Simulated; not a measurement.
**The valence band of Pb2Bi2Te2S3 as photoemission sees it**

Aim: the valence spectrum of Pb2Bi2Te2S3 from He I to hard X-rays, and which orbitals make each feature.

Program: an electronic-structure code. Level of theory: DFT, r2SCAN, plane-wave PAW, default files, scalar-relativistic, in the first sound run; inputs show where later runs differ. Results are calculated unless marked as measured.

## 1. The starting structure

The structure is trigonal, space group P-3m1 (No. 164). The conventional cell has a = 4.258 Å, b = 4.258 Å, c = 16.943 Å, α = 90.00°, β = 90.00°, γ = 120.00°. Nearest to Bi lie 3 S at 3.02 Å and 3 Te at 3.04 Å. Pb has 6 S at 2.99 to 3.00 Å nearest. Nearest to Te lie 3 Bi at 3.04 Å. Nearest to S lie 6 Pb at 3.00 Å. Nearest to S lie 3 Pb at 2.99 Å and 3 Bi at 3.02 Å. Farther neighbours and most contacts between anions are not listed.

## 2. Self-consistent run, DOS and bands

The base run gives the projected DOS, from which the spectra are built. The DOS is taken on a denser mesh than the density.

Contents of input.yaml:

```yaml
crystal:
  lattice:
    - [4.25788, 0.0, 0.0]
    - [-2.12894, 3.6874322463, 0.0]
    - [0.0, 0.0, 16.9431]
  atoms:
    - { symbol: Bi, position: [0.0, 0.0, 0.80523] }
    - { symbol: Bi, position: [0.0, 0.0, 0.19477] }
    - { symbol: Pb, position: [0.6666666667, 0.3333333333, 0.39877] }
    - { symbol: Pb, position: [0.3333333333, 0.6666666667, 0.60123] }
    - { symbol: Te, position: [0.6666666667, 0.3333333333, 0.0894] }
    - { symbol: Te, position: [0.3333333333, 0.6666666667, 0.9106] }
    - { symbol: S, position: [0.0, 0.0, 0.5] }
    - { symbol: S, position: [0.6666666667, 0.3333333333, 0.70183] }
    - { symbol: S, position: [0.3333333333, 0.6666666667, 0.29817] }
kpoints:
  mp_grid: { grid: [6, 6, 2] }
  band_path:
    path:
      - [[0.0, 0.0, 0.0], [0.5, 0.0, 0.0], [0.333333, 0.333333, 0.0], [0.0, 0.0, 0.0], [0.0, 0.0, 0.5], [0.5, 0.0, 0.5], [0.333333, 0.333333, 0.5], [0.0, 0.0, 0.5]]
      - [[0.5, 0.0, 0.5], [0.5, 0.0, 0.0]]
      - [[0.333333, 0.333333, 0.5], [0.333333, 0.333333, 0.0]]
    npoints: 10
scf:
  occupations: { method: fermi_dirac, width: 0.02 }
  n_extra_bands: 22
hamiltonian:
  xc: r2scan
  pseudopotentials: { kind: paw }
output:
  forces: true
  stress: true
  dos:
    projected: true
    de: 0.05
    e_range: [-30, 12]
    nscf_kmesh: { grid: [12, 12, 4] }
  fatbands: true
  write_density: true
  write_potential: true
  elf: true
  volumetric_format: npy
```

Run with:

```
$ dft run input.yaml --threads 4 --pin off --max-ram 12288MiB --backend cpu --events-out ev --progress --plain --runs-dir out
```

Numbers of over 12 decimals in the logs are rounded to 6 here.

The log of the run:

```text
scf.n_extra_bands = 22 over 54 filled bands (N_el = 108.0): the run solves 76 bands
Engine: dft, aarch64-unknown-linux-gnu
Pseudopotentials: kind: paw
Pseudopotential: Bi, paw, valence charge 15, recommended cutoff 500 eV (meta_gga), Bi.paw
Pseudopotential: Pb, paw, valence charge 14, recommended cutoff 500 eV (meta_gga), Pb.paw
Pseudopotential: Te, paw, valence charge 16, recommended cutoff 500 eV (meta_gga), Te.paw
Pseudopotential: S, paw, valence charge 6, recommended cutoff 500 eV (meta_gga), S.paw
Functional definition: r2SCAN
  parameter k0 = 0.174
  parameter k1 = 0.065
  parameter a1 = 4.9479
  exchange = r2scan_x(k0 = k0, k1 = k1, a1 = a1)
  correlation = r2scan_c
Crystal: 9 atoms, lattice volume = 266.018 Å³
Basis set: ecut = 500 eV, 6787 PW (Γ), exchange–correlation on 128×128×500 points (64 copies of the dense FFT grid, shifted against one another)
Bands: 76, of which v1, the nominal top of the filled ones, is band 54 counted from 1 (53 counted from 0)
Symmetry: 12 space group operations
Space group: P-3m1 (ITA 164), of the structure as read, at distance tolerance 6.4e-5 Å
k-points: 14 of 72
Non-local potential: Bi, projectors of the file, l = 0: 2, l = 1: 2, l = 2: 2, l = 3: 2
Non-local potential: Pb, projectors of the file, l = 0: 2, l = 1: 2, l = 2: 2, l = 3: 2
Non-local potential: Te, projectors of the file, l = 0: 2, l = 1: 2, l = 2: 2, l = 3: 2
Non-local potential: S, projectors of the file, l = 0: 2, l = 1: 2, l = 2: 2
PAW form: soft (Blöchl's): semilocal exchange-correlation on the pseudo side does not see the compensation charge
PAW frozen core: Bi, regenerated for the run's functional (the file was generated under x = pbe(κ = 0.804, μ = 0.219515), c = pbe(β = 0.066725))
PAW frozen core: Pb, regenerated for the run's functional (the file was generated under x = pbe(κ = 0.804, μ = 0.219515), c = pbe(β = 0.066725))
PAW frozen core: Te, regenerated for the run's functional (the file was generated under x = pbe(κ = 0.804, μ = 0.219515), c = pbe(β = 0.066725))
PAW frozen core: S, regenerated for the run's functional (the file was generated under x = pbe(κ = 0.804, μ = 0.219515), c = pbe(β = 0.066725))
PAW one-centre angular grid: Bi, 590 points (default); XC on 160 Gauss nodes
PAW one-centre angular grid: Pb, 590 points (default); XC on 160 Gauss nodes
PAW one-centre angular grid: Te, 590 points (default); XC on 160 Gauss nodes
PAW one-centre angular grid: S, 302 points (default); XC on 160 Gauss nodes
Initial density: superposition of atomic densities (neutral atoms: chi_scale 0, normalization atom), corrected by the library's trained network
Initial wavefunctions: pseudopotential atomic-orbital guess
Functional: x = r2scan, c = r2scan; τ floored in thin density (d = 2e-4 eV/Å³)
SCF iter   1: F=—  HF=-65375.186815 eV  |F-HF|=—  |Δ(HF+E_count)|=         —  Δρ=4.83e-3  dr2=6.47e-2  dr2_τ=1.36e-2  ethr=1.77e-3  ⟨swp⟩=6.6  Hψ=4920  notcnv=0  defer=118
preconditioner: auto → Resta (q_TF=auto, 2.348 Å⁻¹)  ε∞=2.7  [insulator: Δε(μ)=0.622 eV  Ē_g=14.471 eV  σ=0.020 eV  W_gap=1.00  n_scr=66 (ndim 8)  ℏωp=18.8 eV  f_vac=0.010  D(μ)=0.00/eV (n_scr^D=0)  ε∞_Penn≈2.7]
SCF iter   2: F=—  HF=-65375.215617 eV  |F-HF|=—  |Δ(HF+E_count)|=   2.88e-2  Δρ=2.45e-3  dr2=2.36e-2  dr2_τ=4.83e-4  ethr=5.99e-5  ⟨swp⟩=3.0  Hψ=1822  notcnv=0  defer=211
SCF iter   3: F=—  HF=-65375.217810 eV  |F-HF|=—  |Δ(HF+E_count)|=   2.19e-3  Δρ=1.42e-3  dr2=3.95e-2  dr2_τ=1.72e-4  ethr=2.19e-5  ⟨swp⟩=3.4  Hψ=1408  notcnv=0  defer=211
SCF iter   4: F=—  HF=-65375.215487 eV  |F-HF|=—  |Δ(HF+E_count)|=   2.32e-3  Δρ=5.41e-4  dr2=2.52e-3  dr2_τ=3.25e-5  ethr=2.19e-5  ⟨swp⟩=2.2  Hψ=1107  notcnv=0  defer=211
SCF iter   5: F=—  HF=-65375.215452 eV  |F-HF|=—  |Δ(HF+E_count)|=   3.43e-5  Δρ=2.43e-4  dr2=1.87e-4  dr2_τ=7.68e-6  ethr=2.33e-6  ⟨swp⟩=1.9  Hψ=1018  notcnv=0  defer=211
SCF iter   6: F=—  HF=-65375.215481 eV  |F-HF|=—  |Δ(HF+E_count)|=   2.84e-5  Δρ=6.92e-5  dr2=1.23e-5  dr2_τ=1.14e-6  ethr=1.74e-7  ⟨swp⟩=2.0  Hψ=1105  notcnv=0  defer=211
SCF iter   7: F=—  HF=-65375.215524 eV  |F-HF|=—  |Δ(HF+E_count)|=   4.31e-5  Δρ=2.22e-5  dr2=1.02e-6  dr2_τ=4.10e-8  ethr=1.14e-8  ⟨swp⟩=2.0  Hψ=1346  notcnv=0  defer=211
SCF iter   8: F=-65375.215525 eV  HF=-65375.215525 eV  |F-HF|=3.97e-8  |Δ(HF+E_count)|=   8.74e-7  Δρ=4.29e-6  dr2=6.89e-8  dr2_τ=3.67e-9  ethr=9.26e-11  ⟨swp⟩=20.7  Hψ=10882  notcnv=0
SCF 1 converged in 8 iterations: F = -65375.215525 eV  dr2 = 6.89e-8
  greatest PAW one-centre occupation: 0.997 electrons in one spin orbital (limit 2), on the Te atom at site 5 (counted from 0), in its partial waves of l = 2
NSCF: frozen V_eff on 93 k-points
NSCF: frozen V_eff on 69 k-points
SCF converged after 8 iterations
Free energy (F): -65375.215525 eV
Harris-Foulkes:  -65375.215525 eV  (|F-HF|=3.97e-8)
Internal energy: -65375.215525 eV  (E = F + TS)
E sigma→0 (E₀):  -65375.215525 eV
Fermi energy:    8.498455 eV
--- Per-component energies (eV) ---
  E_band       = -958.938441
  E_kinetic    = 1850.213796
  E_local      = -8712.708552  (includes V_loc(G=0)·N_el)
  E_nonlocal   = 1291.836383
  E_hartree    = 3859.159497
  E_xc         = -1205.385721
  E_vxc        = -1110.661104  (∫ρ·V_xc dr)
  E_paw        = -53439.082256  (= ΣΔE_a)
  E_vpaw       = -2065.191067  (= ΣTr[D̂ρ^β])
  E_aug_tail   = -0.000604  (compensation charges beyond the density's cutoff)
  E_vtau       = 69.262260  (kinetic-family band-sum trace: ∫τ·v_τ [+ j·A + Jᵃ·Aᵃ] dr)
  E_ewald      = -9023.170577
  E_core_change = 3.922510  (= ΣΔE_core)
  E_smearing   = -0.000000  (= −TS)
  E_closure    = 0.000000  (closes the sum)
  Σ components = -65375.215525   (vs F -65375.215525, Δ=0.00e0)
--- Forces (eV/Å), atoms counted from 1 ---
  atom   1  Bi    -0.00000000    -0.00000000     0.09399320
  atom   2  Bi    -0.00000000     0.00000000    -0.09399320
  atom   3  Pb     0.00000000    -0.00000000    -0.02442885
  atom   4  Pb     0.00000000     0.00000000     0.02442885
  atom   5  Te     0.00000000     0.00000000     0.18128821
  atom   6  Te    -0.00000000    -0.00000000    -0.18128821
  atom   7  S      0.00000000     0.00000000     0.00000000
  atom   8  S     -0.00000000    -0.00000000    -0.08330292
  atom   9  S      0.00000000     0.00000000     0.08330292
  max |Σ_I F_I| component: 1.39e-17 eV/Å
--- Stress (GPa, compression-positive) ---
        0.096374       0.000000       0.000000
        0.000000       0.096374       0.000000
        0.000000       0.000000       0.231464
  P = ⅓ Tr σ = 0.1414 GPa (1.414 kbar)
--- Band table (eV; the first three rows and the last of 14) ---
  k-point 0: bands = [... 50 lower, 7.2643, 7.2643, 7.3257, 8.1858, 8.8111, 9.6685, 9.7949, 9.7949, ... 18 higher]
  k-point 1: bands = [... 50 lower, 7.2536, 7.2536, 7.6241, 7.9137, 9.1253, 9.4167, 9.9243, 9.9243, ... 18 higher]
  k-point 2: bands = [... 50 lower, 7.1335, 7.1487, 7.2226, 7.8104, 9.5387, 9.9045, 10.2198, 10.4706, ... 18 higher]
  k-point 13: bands = [... 50 lower, 6.8413, 6.8771, 6.9696, 6.9696, 10.3732, 10.3732, 10.8004, 11.0654, ... 18 higher]
```

Elapsed: 96 s, on 4 threads of Arm Neoverse V1, shared host; peak memory 2 GiB; 6.3 min of CPU time.

Reading the cycles: dr2 is the Hartree energy of the density residual (eV), the measure of convergence; HF is the Harris–Foulkes estimate of the energy, which meets the free energy F at convergence.

This step gave:

```
free energy                                    : -65375.2155 eV
Fermi energy                                   : 8.498 eV
symmetry operations                            : 12
pressure                                       : 0.1414 GPa
gap on the k-mesh                              : 0.6253 eV
zero of energy                                 : valence-band maximum
share of occupied states in no projected shell : 0.0034 of the occupied states in the window
gap on the path                                : 0.6253 eV
least direct gap on the path                   : 0.6253 eV
valence top on path                            : 0 eV
```

The electronic bands at the labelled points (eV, zero at the valence-band maximum; v1 is the highest filled band, c1 the lowest empty one):

```csv
point,v4,v3,v2,v1,c1,c2,c3,c4
Γ,-0.92,-0.92,-0.86,0.00,0.62,1.48,1.61,1.61
halfway,-1.50,-1.20,-0.80,-0.42,1.34,1.88,2.15,2.52
M,-1.63,-1.56,-1.18,-0.63,1.35,1.91,2.04,2.45
halfway,-1.50,-1.46,-1.08,-0.64,1.46,2.15,2.38,2.65
K,-1.84,-0.89,-0.89,-0.88,1.91,1.91,2.25,3.49
halfway,-1.31,-1.23,-0.70,-0.62,1.70,1.83,2.19,2.60
Γ,-0.92,-0.92,-0.86,0.00,0.62,1.48,1.61,1.61
halfway,-0.93,-0.93,-0.71,-0.12,0.77,1.38,1.65,1.65
A,-0.93,-0.93,-0.56,-0.27,0.94,1.23,1.74,1.74
halfway,-1.38,-1.21,-0.95,-0.60,1.56,1.84,2.31,2.45
L,-1.72,-1.57,-1.36,-0.48,1.08,2.08,2.26,2.52
halfway,-1.93,-1.32,-0.83,-0.80,1.80,1.96,2.37,2.58
H,-1.34,-1.31,-1.22,-1.22,2.19,2.19,2.62,2.88
halfway,-1.16,-1.06,-1.00,-0.76,2.00,2.05,2.12,2.18
A,-0.93,-0.93,-0.56,-0.27,0.94,1.23,1.74,1.74
jump to L,-1.72,-1.57,-1.36,-0.48,1.08,2.08,2.26,2.52
halfway,-1.78,-1.43,-1.25,-0.58,1.23,1.94,2.18,2.35
M,-1.63,-1.56,-1.18,-0.63,1.35,1.91,2.04,2.45
jump to H,-1.34,-1.31,-1.22,-1.22,2.19,2.19,2.62,2.88
halfway,-1.67,-1.03,-1.03,-1.01,2.03,2.03,2.38,3.19
K,-1.84,-0.89,-0.89,-0.88,1.91,1.91,2.25,3.49
```

Of the projections kept (Bi s, Bi p, Pb s, Pb p, Te s, Te p, S s, S p, not projected), the largest for each band there; the rest of the weight can lie on other orbitals:

```csv
point,v4,v3,v2,v1,c1,c2,c3,c4
Γ,Te p 0.69,Te p 0.69,S p 0.43,Te p 0.48,Pb p 0.36,Bi p 0.40,Bi p 0.55,Bi p 0.55
M,S p 0.54,Te p 0.52,Te p 0.42,S p 0.51,Pb p 0.40,Bi p 0.47,Bi p 0.40,Pb p 0.47
K,Te p 0.42,S p 0.58,S p 0.58,S p 0.50,Bi p 0.42,Bi p 0.42,Pb p 0.43,Bi p 0.38
Γ,Te p 0.69,Te p 0.69,S p 0.43,Te p 0.48,Pb p 0.36,Bi p 0.40,Bi p 0.55,Bi p 0.55
A,Te p 0.69,Te p 0.69,S p 0.59,Te p 0.45,Pb p 0.32,Bi p 0.51,Bi p 0.65,Bi p 0.65
L,S p 0.34,S p 0.41,Te p 0.45,S p 0.46,Pb p 0.38,Bi p 0.41,Bi p 0.36,Pb p 0.38
```

The DOS has structure finer than the step of the table below, so its rows give means over 1 eV, whole bins alone (the curve runs from -25.4 to 7.64 eV). Peaks (eV: height): total -23.9: 200, -17.5: 110; S 3p -3.3: 4.17, -2.4: 4.57, -1.3: 4.01, -0.8: 3.51; Te 5p -1.3: 4.12, -1.0: 3.08, 2.2: 1.71; Bi 6p -3.3: 1.77, 1.8: 2.90, 2.2: 3.60, 4.2: 1.53; S 3s -12.8: 5.03, -12.5: 5.67.

The DOS by E, zero at the valence-band maximum; means over each step; 7 of 11 lines; values in states/eV/cell:

```csv
E (eV),total,S 3p,Te 5p,Bi 6p,S 3s,Pb 6s,Te 5s
-24,20.0,0.00568,0.0101,8.8e-4,0.00282,3.6e-5,0.00500
-23,0,0,0,0,0,0,0
-22,0,0,0,0,0,0,0
-21,0,0,0,0,0,0,0
-20,0,0,0,0,0,0,0
-19,0,0,0,0,0,0,0
-18,3.70,0.00978,1.1e-5,6.5e-4,0.0195,2.9e-4,3.7e-6
-17,16.3,0.0280,3.4e-5,0.00175,0.0325,5.7e-4,1.0e-5
-16,0,0,0,0,0,0,0
-15,0,0,0,0,0,0,0
-14,1.05,0.00996,0.0212,0.0379,0.508,0.0672,0.0814
-13,4.34,0.0312,0.0379,0.180,2.94,0.133,0.134
-12,3.96,0.0423,0.106,0.243,1.25,0.0465,1.22
-11,0.954,0.0195,0.0402,0.0483,0.0313,9.2e-4,0.378
-10,2.55,0.0672,0.0859,0.122,0.0664,0.0197,1.20
-9,1.33,0.0932,0.0428,0.0421,0.0460,0.191,0.466
-8,3.41,0.573,0.00748,0.0226,0.239,2.46,0.0220
-7,0.417,0.0531,0.00147,0.00158,0.0906,0.257,0.00295
-6,0,0,0,0,0,0,0
-5,1.90,0.697,0.356,0.513,0.00586,0.0192,0.0222
-4,5.20,2.14,1.07,1.22,0.0323,0.0480,0.0545
-3,7.91,3.81,1.66,1.32,0.0619,0.106,0.0720
-2,7.41,3.58,2.22,0.654,0.0631,0.154,0.0511
-1,7.14,2.91,2.73,0.461,0.0395,0.361,0.0431
0,0.440,0.141,0.177,0.0377,0.00372,0.0293,0.00757
1,0.873,0.0367,0.141,0.258,0.0885,0.00486,0.0182
2,6.43,0.342,1.23,2.63,0.273,0.0296,0.0873
3,6.25,0.655,1.17,2.21,0.103,0.0336,0.0700
4,7.59,1.36,0.547,1.22,0.0388,0.0163,0.0311
5,4.18,0.895,0.121,0.264,0.00959,0.00205,0.00606
6,3.24,0.131,0.0434,0.0744,0.00433,9.2e-4,0.00334
7,3.83,0.0464,0.0246,0.0469,0.00403,4.2e-4,0.00357
```

Simulated valence spectra by photon energy, shown to 13 eV, since a deeper line would dwarf them at some energies; the 100 % can be that line's tail at the edge; this run's widths, added to any smearing of the DOS itself: Gaussian 0.45 eV, Lorentzian 0.05 eV. Intensity against binding energy, zero at the valence-band maximum; values in % of the maximum within 13 eV:

```csv
binding energy (eV),21.2 eV,60 eV,400 eV,1486.7 eV,5950 eV
-1.0,0.367,0.539,0.360,0.341,0.343
-0.5,0.635,0.782,0.605,0.550,0.557
0.0,3.33,2.89,2.95,2.79,3.00
0.5,43.9,38.8,41.5,35.0,36.5
1.0,84.8,73.4,76.9,65.2,65.4
1.5,95.3,82.8,84.3,70.9,68.7
2.0,86.3,84.3,81.3,60.2,56.0
2.5,99.0,99.5,92.8,64.8,60.7
3.0,92.0,88.6,81.3,58.8,58.5
3.5,96.5,89.2,80.9,61.0,63.6
4.0,63.2,55.5,49.6,40.0,43.9
4.5,47.9,39.7,35.1,30.3,35.0
5.0,23.1,19.7,17.0,14.2,16.5
5.5,2.37,2.50,1.90,1.66,1.91
6.0,0.510,0.981,0.564,0.613,0.716
6.5,0.562,1.39,1.19,1.37,1.82
7.0,1.91,4.47,5.53,6.18,8.65
7.5,5.36,9.55,12.8,14.6,22.4
8.0,17.7,24.8,35.8,42.1,69.4
8.5,11.0,14.4,20.1,23.7,40.1
9.0,4.50,7.68,12.3,17.1,27.8
9.5,8.07,12.8,22.1,31.6,51.5
10.0,9.21,15.8,27.4,39.7,65.0
10.5,5.95,11.6,19.2,27.9,45.2
11.0,0.844,4.59,5.85,8.61,13.7
11.5,-,25.6,38.6,53.1,81.7
12.0,-,39.2,49.2,59.8,77.5
12.5,-,88.6,87.3,88.7,80.3
```

Maxima picked by a test of local sharpness, so broad peaks and shoulders can be missing; peaks within 0.45 eV of a curve's cut are left out. Valence peaks, by row:

```csv
photon energy (eV),binding energy (eV),height (% of the maximum within 13 eV),main shell,its share (%)
21.2,10.14,9.57,Bi 6s,48.86
21.2,8.087,18.43,Pb 6s,50.35
21.2,3.337,100,S 3p,43.01
21.2,2.537,99.3,S 3p,48.38
21.2,1.387,96.48,Te 5p,48.05
60,23.84,12162,Bi 5d,99.99
60,17.44,9316,Pb 5d,99.95
60,12.69,100,S 3s,75.54
60,10.14,16.76,Te 5s,49.79
60,8.037,25.22,S 3p,46.81
60,3.337,94.01,S 3p,70.06
60,2.487,99.91,S 3p,73.96
60,1.487,82.92,S 3p,67.52
400,23.84,917.8,Bi 5d,99.92
400,17.44,835.4,Pb 5d,99.56
400,12.69,100,S 3s,90.39
400,11.79,52.77,Te 5s,38.41
400,10.14,29,Te 5s,60.45
400,8.037,36.41,Pb 6s,47.34
400,3.287,85.41,S 3p,71.07
400,2.487,93.15,S 3p,72.86
400,1.437,84.82,S 3p,60.31
1487,23.84,3207,Bi 5d,99.97
1487,17.44,2841,Pb 5d,99.89
1487,12.69,100,S 3s,81.02
1487,11.74,68.79,Te 5s,42.1
1487,10.14,42.01,Te 5s,58.45
1487,8.037,42.83,Pb 6s,71.25
1487,3.337,63.23,Te 5p,34.07
1487,2.487,65.03,Te 5p,38.87
1487,1.387,72.42,Te 5p,57.63
5950,23.84,2958,Bi 5d,99.97
5950,17.44,2546,Pb 5d,99.91
5950,12.74,88.51,S 3s,66.38
5950,11.69,100,Te 5s,44.79
5950,10.14,68.64,Te 5s,55.44
5950,8.037,70.83,Pb 6s,86.73
5950,3.387,65.07,Bi 6p,35.49
5950,2.537,60.99,Te 5p,42.21
5950,1.337,71.1,Te 5p,60.57
```

The intensity has structure finer than the step of the table below, so its rows give means over 1 eV, whole bins alone (the curve runs from -25.4 to 1.44 eV). Peaks (eV: height): S K-beta -2.5: 99.9; S K-beta, E along x -2.6: 101; S K-beta, E along y -2.6: 101; S K-beta, E along z -2.3: 101; S L2,3 -12.8: 99.2.

Shapes are the site's partial DOS without matrix elements, which overweights lines from ligand s bands. Intensity against emission energy less the core level's binding energy, zero at the valence-band maximum; means over each step; values in % of the unpolarised maximum:

```csv
emission energy less the core level's binding energy (eV),S K-beta,"S K-beta, E along x","S K-beta, E along y","S K-beta, E along z","S L2,3"
-24,0.194,0.193,0.193,0.196,0.0725
-23,0.127,0.128,0.128,0.127,0.0115
-22,0.119,0.119,0.119,0.119,0.0128
-21,0.133,0.133,0.133,0.133,0.0161
-20,0.156,0.156,0.156,0.156,0.0214
-19,0.204,0.205,0.205,0.204,0.0318
-18,0.564,0.566,0.566,0.560,0.558
-17,0.716,0.726,0.726,0.696,0.747
-16,0.317,0.317,0.317,0.316,0.113
-15,0.363,0.360,0.360,0.368,0.285
-14,0.691,0.680,0.680,0.712,12.6
-13,1.18,1.12,1.12,1.31,66.4
-12,1.54,1.49,1.49,1.65,30.2
-11,1.65,1.84,1.84,1.26,1.57
-10,2.78,2.78,2.78,2.78,1.68
-9,5.55,5.38,5.38,5.88,1.26
-8,12.0,12.4,12.4,11.2,5.46
-7,5.13,5.00,5.00,5.40,2.20
-6,5.79,5.76,5.76,5.85,0.0706
-5,23.5,23.3,23.3,24.0,0.174
-4,59.3,60.0,60.0,58.0,0.789
-3,93.0,94.7,94.7,89.6,1.44
-2,90.5,86.7,86.7,98.1,1.48
-1,67.3,67.7,67.7,66.7,0.924
0,17.9,18.7,18.7,16.3,0.120
```

Sums over each group's atoms; left-over states aren't shared out by site. Site centres, by row:

```csv
group,element,shell,occupied states,centre of occupied part (eV),centre up to the window's top (eV)
Bi1,Bi,6s,3.933,-10.08,-9.912
Bi1,Bi,6p,4.914,-4.34,-0.1798
Bi1,Bi,5d,20,-23.83,-23.83
Pb3,Pb,6s,3.898,-7.202,-6.98
Pb3,Pb,6p,2.968,-5.043,1.442
Pb3,Pb,5d,19.99,-17.38,-17.37
Te5,Te,5s,3.762,-10.33,-9.61
Te5,Te,5p,8.561,-2.59,-1.077
S7,S,3s,1.786,-12.08,-10.64
S7,S,3p,4.736,-2.928,-1.527
S8,S,3s,3.646,-12.06,-10.88
S8,S,3p,9.483,-2.967,-1.622
```

Window up to 7.6 eV. Shell moments, by row:

```csv
element,shell,occupied states an atom,centre of occupied part (eV),rms width of occupied part (eV),centre up to the window's top (eV),rms width up to the window's top (eV)
Bi,6s,1.967,-10.08,3.319,-9.912,3.615
Bi,6p,2.457,-4.34,3.213,-0.1798,4.201
Bi,5d,9.999,-23.83,0.6446,-23.83,0.6903
Pb,6s,1.949,-7.202,2.944,-6.98,3.267
Pb,6p,1.484,-5.043,4.08,1.442,4.484
Pb,5d,9.997,-17.38,0.6965,-17.37,0.7543
Te,5s,1.881,-10.33,2.408,-9.61,3.81
Te,5p,4.28,-2.59,2.238,-1.077,3.141
S,3s,1.811,-12.06,2.424,-10.8,4.69
S,3p,4.74,-2.954,2.092,-1.591,3.372
```

(Continued in part 2 of 3.)

[Logs are printed without paths, hosts, clocks, repeated set-up lines and the standing remarks that a program may print on its own settings, such as how far it seeks lower states.]

[Hosts, paths, dates, database ids (printed as entryN), source tags and the programs' standing remarks are cut or masked in the printed files.]

[Maps of the electrostatic potential energy from the program leave out the sawtooth potential of an applied field or a dipole correction, so their vacuum need not be flat; work functions include it.]

[Peak lists hold at most the 14 tallest peaks of each spectrum; further lines can be left out.]
